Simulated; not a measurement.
# NaF (Fm-3m): F_i (8-fold void), q = 0, part 2 of 2

One charge state (0) of a self-interstitial in NaF (Fm-3m), run in a cell of 54 host atoms with 1 F put in.

Plane-wave PAW DFT, PBEsol, HSE06 and PBE0 form with 0.526 exact exchange; relaxation and single points of a defect supercell.

So far: The structure; Relaxing the atoms, PBEsol.

## Step 3: Geometry, HSE06

Level of this step: plane-wave PAW DFT, HSE06; relaxation of all atoms of a supercell.

A change of functional changes the forces, most of all where a carrier localises, so the structure is relaxed again under HSE06.

The sampling is now the zone centre alone.

q0_M1.hrelax/input.yaml reads:

```yaml
crystal:
  checkpoint: "../q0_M1.relax.run"
  host: checkpoint
basis:
  ecutwfc: 420
  xc_grid: 2
hamiltonian:
  xc: hse06
kpoints:
  mp_grid: { grid: [1, 1, 1] }
magnetization:
  spin_polarized: true
  initial_magnetization: 1
  spin_locking: { lock_magnetization: hard }
scf:
  occupations: { method: fixed }
  max_iter: 80
output:
  forces: true
  charged_corrections:
    epsilon: 1.9
    static_epsilon: 5.29
    defect_position: [0.25, 0.25, 0.916667]
relax:
  f_tol: 0.03
  max_steps: 40
  escape_saddle: false
checkpoint:
  read: "../q0_M1.relax.run"
  write: "../q0_M1.hrelax.run"
  compress: false
  write_wavefunctions: true
  write_every: 100000
```

Launch:

```
dft run input.yaml --threads 32 --pin off --max-ram 84787MiB --backend cuda --events-out ev --progress --plain --runs-dir out --max-vram 78GiB
```

Numbers of over 12 decimals in the logs are rounded to 6 here.

The log of the run:

```text
[...]
Warning: checkpoint.read: hamiltonian.xc differs: saved pbesol, current hse06; the SCF iterates under this deck's functional from the saved state
crystal.checkpoint: the structure is that of <dir>, a `relax` run, at its step 8: its result, under pbesol at a charge of 0 e; 55 atoms read, 0 with a starting moment; this deck's functional is hse06; crystal.structure_sha256 for this input is
exact exchange: scf.exx.singularity resolves to wigner_seitz, which cuts the screened interaction at the faces of the exchange supercell's Wigner-Seitz cell, so that each pair interacts once, at the shortest of its separations (the periodic images that this [...]
[...]
davidson cushion auto → on  (no smearing: the cushion is to keep the highest requested band from converging to the state above it; pin scf.eigensolver.cushion to override)
[...]
GPU FFT provider: cuFFT
GPU libraries: cuBLAS 13.8.1, cuFFT 12.4.0, cuSOLVER 12.3.2
[...]
Crystal: 55 atoms, lattice volume = 668.870 Å³
Basis set: ecut = 420 eV, 13107 PW (Γ), exchange–correlation on 144×144×144 points (8 copies of the dense FFT grid, shifted against one another)
Bands: 275, of which v1, the nominal top of the filled ones, is band 220 counted from 1 (219 counted from 0)
Symmetry: 1 space group operations
[...]
k-points: 1
[...]
Starting moments: Σ|m| = 1 μB on 55 of 55 sites; this step starts from the density that it was given
[...]
GPU buffer pool allocated for 373248 grid points (all kernels)
[...]
iter 1 solved again at ethr=1.58e-4 eV; its pass at ethr=1.00e-1 eV (dr2=6.93e-1 eV) is discarded
[...]
SCF iter   9: F=-62834.595911 eV  HF=-62834.595911 eV  |Δ(HF+E_count)|=   2.51e-9  Δρ=1.86e-6 (↑1.24e-6 ↓1.86e-6)  dr2=2.51e-8  dr2_m=7.50e-9  M=1.000 μB ∫|m|=1.094 μB  Hψ=1375
SCF 1 converged in 9 iterations: F = -62834.595911 eV  dr2 = 2.51e-8
[...]
Exchange kernel: α = 0.2500, screened, ω = 0.2079 Å⁻¹, Wigner–Seitz truncation, v(0) = 847.1960 eV·Å³, q-mesh 1×1×1, nearest image of the exchange supercell L = 9.82 Å, pair-density grid 40×40×40, without the augmentation charges, whose exchange is taken in [...]
Frozen-core exchange: fock
[...]
SCF iter   6: F=-62834.609058 eV  HF=-62834.609093 eV  |Δ(HF+E_count)|=   4.39e-4  Δρ=7.83e-5 (↑6.60e-5 ↓7.83e-5)  dr2=4.57e-5  dr2_m=1.37e-5  M=1.000 μB ∫|m|=1.133 μB  Hψ=1371
SCF 2 stopped early in 6 iterations: F = -62834.609058 eV  dr2 = 4.57e-5
  Residual-converged pass: ⟨swp⟩=4.0  Hψ=1546  notcnv=0  max |occ|·‖R‖ = 5.9e-6 eV (tolerance 6.7e-6 eV)  dr2=4.63e-5  dr2_m=1.38e-5  dr2_onsite=1.45e-5  max |Δocc| = 0.0e0
hybrid outer 1: dexx = +1.160e-1 eV, tail = 3.04e-4 eV
SCF iter   1: F=—  HF=-62834.608954 eV  |Δ(HF+E_count)|=         —  Δρ=3.87e-5 (↑3.44e-5 ↓3.87e-5)  dr2=1.89e-5  dr2_m=1.23e-6  M=1.000 μB ∫|m|=1.134 μB  Hψ=1304
[...]
SCF iter   6: F=-62834.608954 eV  HF=-62834.608954 eV  |Δ(HF+E_count)|=   7.14e-9  Δρ=1.37e-6 (↑9.20e-7 ↓1.37e-6)  dr2=1.25e-8  dr2_m=4.59e-9  M=1.000 μB ∫|m|=1.134 μB  Hψ=1345
SCF 3 converged in 6 iterations: F = -62834.608954 eV  dr2 = 1.25e-8
[...]
hybrid outer 2: dexx = +4.030e-6 eV, tail = 7.31e-8 eV, Δε = 3.17e-3 eV (about 6.29e-5 eV left of the loop's levels), ΔF = 9.64e-3 eV/Å (tail 7.69e-4)
this state was not tested for a lower state beside it, because the functional holds exact exchange (a hybrid, or Hartree-Fock), whose exchange loop this test does not read (fock_operator); [...]
relax step   1: F+E_penalty+E_count = -62834.60895446 eV  Δ(F+E_penalty+E_count) = +0.000e0 eV  max|allowed force component| = 4.199e-1 eV/Å  Δτ_max = 0.0000 Å  (21 SCF iters, accepted)
[...]
relax step   2: F+E_penalty+E_count = -62834.62808553 eV  Δ(F+E_penalty+E_count) = -1.913e-2 eV  max|allowed force component| = 1.661e-1 eV/Å  Δτ_max = 0.0211 Å  (13 SCF iters, dr2 threshold 1.10e-5 eV, accepted)
relax step   3: F+E_penalty+E_count = -62834.63212956 eV  Δ(F+E_penalty+E_count) = -4.044e-3 eV  max|allowed force component| = 6.828e-2 eV/Å  Δτ_max = 0.0435 Å  (14 SCF iters, dr2 threshold 1.72e-6 eV, accepted)
[...]
relax step   4: F+E_penalty+E_count = -62834.63363497 eV  Δ(F+E_penalty+E_count) = -1.505e-3 eV  max|allowed force component| = 3.813e-3 eV/Å  Δτ_max = 0.0117 Å  (13 SCF iters, accepted)
hybrid SCF converged: 3 outer / 13 inner (+0 warm-up), last move |dexx| = 7.36e-10 eV, tail = 2.61e-9 eV
Magnetization: 1.0000 μB (220.0000 up, 219.0000 down)
Absolute magnetization: 1.1325 μB (∫|ρ↑−ρ↓|, with the PAW one-centre terms)
[...]
Per-site moments (μB) at R_I (Å): [(-1.78996819107727e-5, 0.931816), (0.00662566, 0.931792), (-1.7952874808531767e-5, 0.931792), [... 6 left out ...]
Free energy (F): -62834.633635 eV
[...]
Internal energy: -62834.633635 eV  (E = F + TS)
E sigma→0 (E₀):  -62834.633635 eV
Fermi energy:    -0.311942 (↑ -0.311942, ↓ -0.409208) eV
[...]
--- Forces (eV/Å), atoms counted from 1 ---
  atom   1  Na     0.00069979    -0.00007736    -0.00098862
  atom   2  F     -0.00007788    -0.00110990     0.00093517
  [... 3 atoms left out ...]
  atom   6  F      0.00114303    -0.00012620     0.00099406
  [... 49 more lines of this table ...]
  max |Σ_I F_I| component: 2.35e-4 eV/Å
--- Band table (eV) ---
[...]
guard bands above this table: 25 of the run's 275 bands. The solve was not asked for them (output.publish_guard_bands: true or output.eigenvalues: true publishes all)
--- Relaxed structure (4 steps of the walk, 4 accepted, 0 SCFs on fresh bases) ---
  F+E_penalty+E_count = -62834.63363497 eV   max|allowed force component| = 3.813e-3 eV/Å
  atoms:
    - { symbol: Na, position: [0.001443, -0.004153, 0.001785] }
    - { symbol: F, position: [0.167213, 0.155383, 0.177807] }
    [... 3 atoms left out ...]
    - { symbol: F, position: [0.167208, 0.155390, 0.833391] }
  [... 49 more lines of this table ...]
```

The job ended after 16 s (1 × NVIDIA GB200 with 32 threads of Arm Neoverse V2, shared host; peak memory 1.3 GiB).

The steps of the relaxation:

| step | energy less that of the first step (eV) | largest force component (eV/Å) |
| --- | --- | --- |
| 1 | 0.0000 | 0.4199 |
| 2 | -0.0191 | 0.1661 |
| 3 | -0.0232 | 0.0683 |
| 4 | -0.0247 | 0.0038 |

The atoms that moved most (Å):

| atom | dx | dy | dz | length |
| --- | --- | --- | --- | --- |
| F55 | 0.021 | -0.059 | -0.017 | 0.065 |
| F12 | -0.012 | 0.050 | 0.025 | 0.058 |
| Na7 | 0.003 | 0.003 | -0.035 | 0.035 |
| Na35 | -0.004 | -0.001 | 0.035 | 0.035 |
| Na25 | -0.016 | -0.025 | -0.010 | 0.031 |
| Na17 | 0.014 | 0.024 | 0.008 | 0.029 |
| F20 | -0.001 | -0.016 | -0.001 | 0.016 |
| F52 | 0.001 | 0.015 | 0.001 | 0.015 |

The largest force component ends at 0.0038 eV/Å, within the tolerance of 0.03 eV/Å. The energy fell by 0.02 eV.

Neighbours of F55 at the end:

| atom | distance (Å) |
| --- | --- |
| F12 | 1.827 |
| Na25 | 2.111 |
| Na29 | 2.111 |
| Na7 | 2.112 |
| F24 | 2.664 |
| F2 | 2.666 |
| F6 | 2.667 |
| Na19 | 3.056 |
| Na35 | 3.097 |
| Na13 | 3.103 |
| Na17 | 3.104 |

## Step 4: Levels and charges at this geometry

This run also reports how far each state near the gap is spread, and the spin density at the nuclei.

q0_M1.hyb/input.yaml reads:

```yaml
crystal:
  checkpoint: "../q0_M1.hrelax.run"
  host: checkpoint
basis:
  ecutwfc: 420
  xc_grid: 2
hamiltonian:
  xc: hse06
kpoints:
  mp_grid: { grid: [1, 1, 1] }
magnetization:
  spin_polarized: true
  initial_magnetization: 1
  spin_locking: { lock_magnetization: hard }
scf:
  occupations: { method: fermi_dirac, width: 0.01 }
  max_iter: 80
output:
  forces: true
  charged_corrections:
    epsilon: 1.9
    static_epsilon: 5.29
    defect_position: [0.25, 0.25, 0.916667]
  eigenvalues: true
  eigenstates: { localisation: true }
  efg: {}
checkpoint:
  read: "../q0_M1.hrelax.run"
  write: "../q0_M1.hyb.run"
  compress: false
  write_wavefunctions: false
  write_every: 100000
```

The log of the run:

```text
[...]
Warning: at least one further symmetry operation maps every atom of the structure, as the run holds it, onto an atom to within 2.32e-5 (fractional), and is not used: no operation is sought that the atoms, as the run holds them, miss by more than 2.00e-5, [...]
Warning: checkpoint.read: where the exact-exchange loop starts from the saved orbitals it accepts no state on its first cycle, because this run fills its levels by another recipe than the state's run did (scf.occupations, or the total moment that [...]
[...]
GPU FFT provider: cuFFT
GPU libraries: cuBLAS 13.8.1, cuFFT 12.4.0, cuSOLVER 12.3.2
[...]
Crystal: 55 atoms, lattice volume = 668.870 Å³
Basis set: ecut = 420 eV, 13107 PW (Γ), exchange–correlation on 144×144×144 points (8 copies of the dense FFT grid, shifted against one another)
Bands: 275, of which v1, the nominal top of the filled ones, is band 220 counted from 1 (219 counted from 0)
[...]
Free energy (F): -62834.633635 eV
[...]
Internal energy: -62834.633635 eV  (E = F + TS)
E sigma→0 (E₀):  -62834.633635 eV
Fermi energy:    1.829106 (↑ 3.888834, ↓ 1.783384) eV
[...]
--- Forces (eV/Å), atoms counted from 1 ---
  atom   1  Na     0.00070043    -0.00007784    -0.00098789
  atom   2  F     -0.00007827    -0.00111262     0.00092936
  [... 3 atoms left out ...]
  atom   6  F      0.00114027    -0.00012369     0.00098709
  [... 49 more lines of this table ...]
  max |Σ_I F_I| component: 2.66e-4 eV/Å
--- PAW observables at the nuclei: V_zz in 10²¹ V/m², potentials from the cell's mean, atoms counted from 1 ---
  [... 2 lines on atoms farther from the defect left out ...]
  atom   2  F  V_zz =    -1.092480   η = 0.4637   by run symmetry: allowed
            electrostatic potential = -735.855047 V   contact ρ = 3121.028849 e/Å³   contact ρ_s (e/Å³): all electrons +0.015765, valence +0.029056
  [...]
--- Band table (eV) ---
[...]
[key lines of the parts left out:]
Magnetization: 1.0000 μB (220.0000 up, 219.0000 down)
```

The job ended after 7.3 s (1 × NVIDIA GB200 with 32 threads; peak memory 1.7 GiB).

From eigenstates.tsv, first k-point; energies on the run's zero. The participation number counts the atoms that a state is spread over, of 55; bands count from 0.

| spin | band | energy (eV) | occupation | participation | largest share on | share |
| --- | --- | --- | --- | --- | --- | --- |
| down | 213 | -0.563 | 1.00 | 9.7 | F24 | 0.19 |
| down | 214 | -0.558 | 1.00 | 14.0 | F18 | 0.13 |
| down | 215 | -0.557 | 1.00 | 14.1 | F54 | 0.15 |
| down | 216 | -0.505 | 1.00 | 20.9 | F54 | 0.07 |
| down | 217 | -0.412 | 1.00 | 7.0 | F18 | 0.20 |
| down | 218 | -0.409 | 1.00 | 6.9 | F54 | 0.24 |
| down | 219 | 3.970 | 0.00 | 2.3 | F12 | 0.46 |
| down | 220 | 8.095 | 0.00 | 53.8 | Na15 | 0.02 |
| down | 221 | 10.965 | 0.00 | 39.6 | F8 | 0.04 |
| down | 222 | 10.965 | 0.00 | 39.5 | Na7 | 0.05 |
| down | 223 | 10.991 | 0.00 | 51.6 | F46 | 0.03 |
| up | 214 | -0.590 | 1.00 | 26.1 | F40 | 0.05 |
| up | 215 | -0.571 | 1.00 | 11.1 | F18 | 0.15 |
| up | 216 | -0.570 | 1.00 | 11.4 | F54 | 0.18 |
| up | 217 | -0.459 | 1.00 | 9.2 | F18 | 0.17 |
| up | 218 | -0.457 | 1.00 | 9.2 | F54 | 0.20 |
| up | 219 | -0.312 | 1.00 | 9.5 | F12 | 0.14 |
| up | 220 | 8.090 | 0.00 | 53.9 | Na15 | 0.02 |
| up | 221 | 10.958 | 0.00 | 39.5 | F10 | 0.04 |
| up | 222 | 10.958 | 0.00 | 39.4 | Na7 | 0.05 |
| up | 223 | 10.970 | 0.00 | 52.1 | F46 | 0.03 |
| up | 224 | 10.989 | 0.00 | 32.4 | F26 | 0.06 |

Under HSE06 at the zone centre alone, the highest filled state is spin up, spread over 10 of 55 atoms, and the lowest empty one, 4.28 eV above it, is spin down, spread over 2 of 55 atoms.

The largest moments in the atoms' spheres: F12 0.47, F55 0.47, F54 0.01, F24 0.01, F16 0.01, F2 0.01 μB.

Contact couplings A = (2/3) μ0 ge μB gN μN ρs / (2S h), for each element's most abundant magnetic isotope:

| atom | isotope | distance from the centre (Å) | contact spin density (e/Å³) | A (MHz) |
| --- | --- | --- | --- | --- |
| F55 | 19F | 1.06 | 1.15 | 714.7 |
| F12 | 19F | 2.88 | 1.15 | 714.5 |
| F54 | 19F | 4.98 | 0.0163 | 10.1 |
| F24 | 19F | 2.10 | 0.0163 | 10.1 |
| F16 | 19F | 4.98 | 0.0158 | 9.8 |
| F2 | 19F | 2.09 | 0.0158 | 9.8 |
| F18 | 19F | 4.98 | 0.0157 | 9.8 |
| F6 | 19F | 2.09 | 0.0157 | 9.8 |
| Na35 | 23Na | 3.96 | -0.0188 | -3.3 |
| Na7 | 23Na | 2.12 | -0.0188 | -3.3 |

## Step 5: Single point

The energy is taken again at one point at (¼, ¼, ¼), on the same structure.

The sampling is now one point at (¼, ¼, ¼).

q0_M1.hybq/input.yaml, as its differences from q0_M1.hyb/input.yaml of step 4:

```diff
@@ -9,3 +9,3 @@
 kpoints:
-  mp_grid: { grid: [1, 1, 1] }
+  mp_grid: { grid: [1, 1, 1], shift: [0.25, 0.25, 0.25] }
 magnetization:
@@ -24,7 +24,5 @@
   eigenvalues: true
-  eigenstates: { localisation: true }
-  efg: {}
 checkpoint:
   read: "../q0_M1.hrelax.run"
-  write: "../q0_M1.hyb.run"
+  write: "../q0_M1.hybq.run"
   compress: false
```

The log of the run:

```text
[...]
Warning: kpoints.mp_grid.shift: disabling space-group detection — at a shift other than 0 and half a step a hybrid functional's run that is held to the crystal's symmetry can end above its lowest state, and by default nothing tells of it, so the full k-mesh [...]
[...]
GPU FFT provider: cuFFT
GPU libraries: cuBLAS 13.8.1, cuFFT 12.4.0, cuSOLVER 12.3.2
[...]
Crystal: 55 atoms, lattice volume = 668.870 Å³
Basis set: ecut = 420 eV, 13107 PW (Γ), exchange–correlation on 144×144×144 points (8 copies of the dense FFT grid, shifted against one another)
Bands: 275, of which v1, the nominal top of the filled ones, is band 220 counted from 1 (219 counted from 0)
Symmetry: 1 space group operations
k-points: 1
[...]
GPU buffer pool allocated for 373248 grid points (all kernels)
[...]
Frozen-core exchange: fock
[...]
SCF iter   8: F=-62834.683671 eV  HF=-62834.683671 eV  |Δ(HF+E_count)|=  9.46e-11  Δρ=9.70e-8 (↑9.70e-8 ↓8.79e-8)  dr2=5.48e-11  dr2_m=2.82e-11  M=1.000 μB ∫|m|=1.129 μB sched 1.00e-12)  Hψ=989
SCF 2 converged in 8 iterations: F = -62834.683671 eV  dr2 = 5.48e-11
[...]
Magnetization: 1.0000 μB (220.0000 up, 219.0000 down)
Absolute magnetization: 1.1317 μB (∫|ρ↑−ρ↓|, with the PAW one-centre terms)
[...]
Per-site moments (μB) at R_I (Å): [(1.0217683836462644e-5, 0.931816), (0.00669474, 0.931792), (-1.8900581199231146e-5, 0.931792), [... 6 left out ...]
Free energy (F): -62834.683671 eV
[...]
Internal energy: -62834.683671 eV  (E = F + TS)
E sigma→0 (E₀):  -62834.683671 eV
Fermi energy:    1.817826 (↑ 4.003680, ↓ 1.782920) eV
[...]
--- Forces (eV/Å), atoms counted from 1 ---
  atom   1  Na    -0.00064303    -0.00007662     0.00035397
  atom   2  F     -0.00033504    -0.00189496     0.00193129
  [... 3 atoms left out ...]
  atom   6  F      0.00147791    -0.00453675     0.00130571
  [... 49 more lines of this table ...]
  max |Σ_I F_I| component: 2.77e-4 eV/Å
--- Band table (eV) ---
[...]
```

Elapsed: 7.2 s, on 1 × NVIDIA GB200 with 32 threads; peak memory 1.9 GiB; 21 s of CPU time.

Under HSE06 at one point at (¼, ¼, ¼) the largest force component on this structure is 0.01 eV/Å. Filled and empty levels lie 4.29 eV apart.

The largest moments in the atoms' spheres: F12 0.47, F55 0.47, F54 0.01, F24 0.01, F16 0.01, F2 0.01 μB.

## Step 6: Single point on the relaxed structure, PBE0 form with 0.526 exact exchange

PBE0 form with 0.526 exact exchange on the same structure is run to see how far the result rests on the functional; the sampling changes too, to the zone centre alone, so differences hold both changes.

The sampling is now the zone centre alone.

q0_M1.hyb2/input.yaml, as its differences from q0_M1.hybq/input.yaml of step 5:

```diff
@@ -7,5 +7,5 @@
 hamiltonian:
-  xc: hse06
+  xc: { preset: pbe0, exx: 0.526 }
 kpoints:
-  mp_grid: { grid: [1, 1, 1], shift: [0.25, 0.25, 0.25] }
+  mp_grid: { grid: [1, 1, 1] }
 magnetization:
@@ -26,3 +26,3 @@
   read: "../q0_M1.hrelax.run"
-  write: "../q0_M1.hybq.run"
+  write: "../q0_M1.hyb2.run"
   compress: false
```

The log of the run:

```text
[...]
Warning: checkpoint.read: hamiltonian.xc differs: saved hse06, current {"exchange":"pbe","correlation":"pbe","exx":{"coeff":0.526,"omega":null}}; the SCF iterates under this deck's functional from the saved state
[...]
GPU FFT provider: cuFFT
GPU libraries: cuBLAS 13.8.1, cuFFT 12.4.0, cuSOLVER 12.3.2
[...]
Crystal: 55 atoms, lattice volume = 668.870 Å³
Basis set: ecut = 420 eV, 13107 PW (Γ), exchange–correlation on 144×144×144 points (8 copies of the dense FFT grid, shifted against one another)
Bands: 275, of which v1, the nominal top of the filled ones, is band 220 counted from 1 (219 counted from 0)
Symmetry: 1 space group operations
[...]
k-points: 1
[...]
GPU buffer pool allocated for 373248 grid points (all kernels)
[...]
SCF 2 converged in 9 iterations: F = -62851.826815 eV  dr2 = 1.29e-10
[...]
SCF 3 converged in 5 iterations: F = -62851.826818 eV  dr2 = 1.21e-10
[...]
Magnetization: 1.0000 μB (220.0000 up, 219.0000 down)
Absolute magnetization: 1.1751 μB (∫|ρ↑−ρ↓|, with the PAW one-centre terms)
[...]
Per-site moments (μB) at R_I (Å): [(-1.933906532327581e-5, 0.931816), (0.00357025, 0.931792), (-1.9394020970740634e-5, 0.931792), [... 6 left out ...]
Free energy (F): -62851.826818 eV
[...]
Internal energy: -62851.826818 eV  (E = F + TS)
E sigma→0 (E₀):  -62851.826818 eV
Fermi energy:    1.339822 (↑ 3.093311, ↓ 1.337117) eV
[...]
--- Forces (eV/Å), atoms counted from 1 ---
  atom   1  Na    -0.01366847    -0.00008700     0.01345179
  atom   2  F      0.00784409     0.00988950    -0.01004844
  [... 3 atoms left out ...]
  atom   6  F     -0.00981116    -0.00802600    -0.00995482
  [... 49 more lines of this table ...]
  max |Σ_I F_I| component: 7.33e-5 eV/Å
--- Band table (eV) ---
[...]
```

Run time: 5.8 s. Hardware: 1 × NVIDIA GB200 with 32 threads; peak memory 1.6 GiB.

Under PBE0 form with 0.526 exact exchange at the zone centre alone the largest force component on this structure is 0.28 eV/Å, so it isn't at rest in these settings. Filled and empty levels lie 9.10 eV apart, against 4.28 eV under HSE06 at the same k-points.

The largest moments in the atoms' spheres: F12 0.49, F55 0.49, F54 0.00, F24 0.00, F16 0.00, F2 0.00 μB.

From the caveats of place-levels on the PBE0 form with 0.526 exact exchange run of this state at the zone centre alone, each cut to its opening words:

- charge 0 (1 μB): its only k-point is the zone centre, where a defect's energies can be off by tenths of an eV or more
- charge 0 (1 μB): its alignment with the host at atomic sites is doubtful: the mean over the far sites moves by +0.0968 eV from their farther parts to their nearer, more than [...]
- charge 0 (1 μB): its displacements don't fall off away from the defect: farther atoms stand 0.022 Å off the host's places
- charge 0 (1 μB): flagged: stability check not made

## Step 7: Summary of results

| Quantity | Value |
| --- | --- |
| charge | 0 |
| total moment | 1.00 μB, locked in the input |
| energy gained in the first finished relaxation of this state as set up | 2.66 eV, from the start as set up |
| largest displacement from the places given at the start (HSE06) | 1.08 Å, counted against the far atoms |
| neighbours of F55 (HSE06) | F 1.83, Na 2.11, Na 2.11, Na 2.11, F 2.66, F 2.67, F 2.67 Å |
| highest filled state at the first k-point | spin up, spread over 10 of 55 atoms |
| lowest empty state at the first k-point | 4.28 eV above it, spin down, spread over 2 of 55 atoms |
| largest moment in an atom's sphere | 0.47 μB on F12, 2.9 Å from the centre; 1 other comes within a tenth of that |
| largest contact hyperfine coupling | 715 MHz (19F, F55) |
| largest moment in an atom's sphere | 0.47 μB on F12, 2.9 Å from the centre; 1 other comes within a tenth of that |
| largest moment in an atom's sphere | 0.49 μB on F12, 2.9 Å from the centre; 1 other comes within a tenth of that |

At charge 0 the cell relaxes by 2.66 eV from its start (a figure that depends in part on that start) in its first finished relaxation; after the last one (HSE06) atoms stand up to 1.08 Å from the places given at the start; at the first k-point the highest filled state is spread over 10 of 55 atoms and the lowest empty one lies 4.28 eV above it. place-levels (PBE0 form with 0.526 exact exchange) holds charge 0 at 1 μB, and puts (0/−1) at 5.90 eV above the valence top, with a gap of 12.63 eV. The energy fell by 2.663 eV from the randomly displaced start; against the sites as typed, F55 ends farthest off, by 1.02 Å, once the mean shift is taken out. F55 ends 1.02 Å from where it was put, so the defect's name tells the start alone. Under HSE06, from the first step to the last the energy fell by 0.025 eV, and the largest move was 0.06 Å (F55). Judged within 0.08 Å, the space group went from P-1 to R-3m. Limits: sampling at the zone centre alone can move energies of charged and open-shell states by tenths of an eV or more in cells of this size; the structures are those of HSE06; force components of up to 0.28 eV/Å remain in a run at the final settings.

[Logs are printed without paths, hosts, clocks, repeated set-up lines and the standing remarks that a program may print on its own settings, such as how far it seeks lower states.]

[Hosts, paths, dates, database ids (printed as entryN), source tags and the programs' standing remarks are cut or masked in the printed files.]

[A defect's name tells the site on which it was built; relaxed atoms can leave that site.]

[For some hosts the program warned that the k-mesh of the response run may be too coarse for force constants and the static dielectric constant; such warnings are not shown here.]
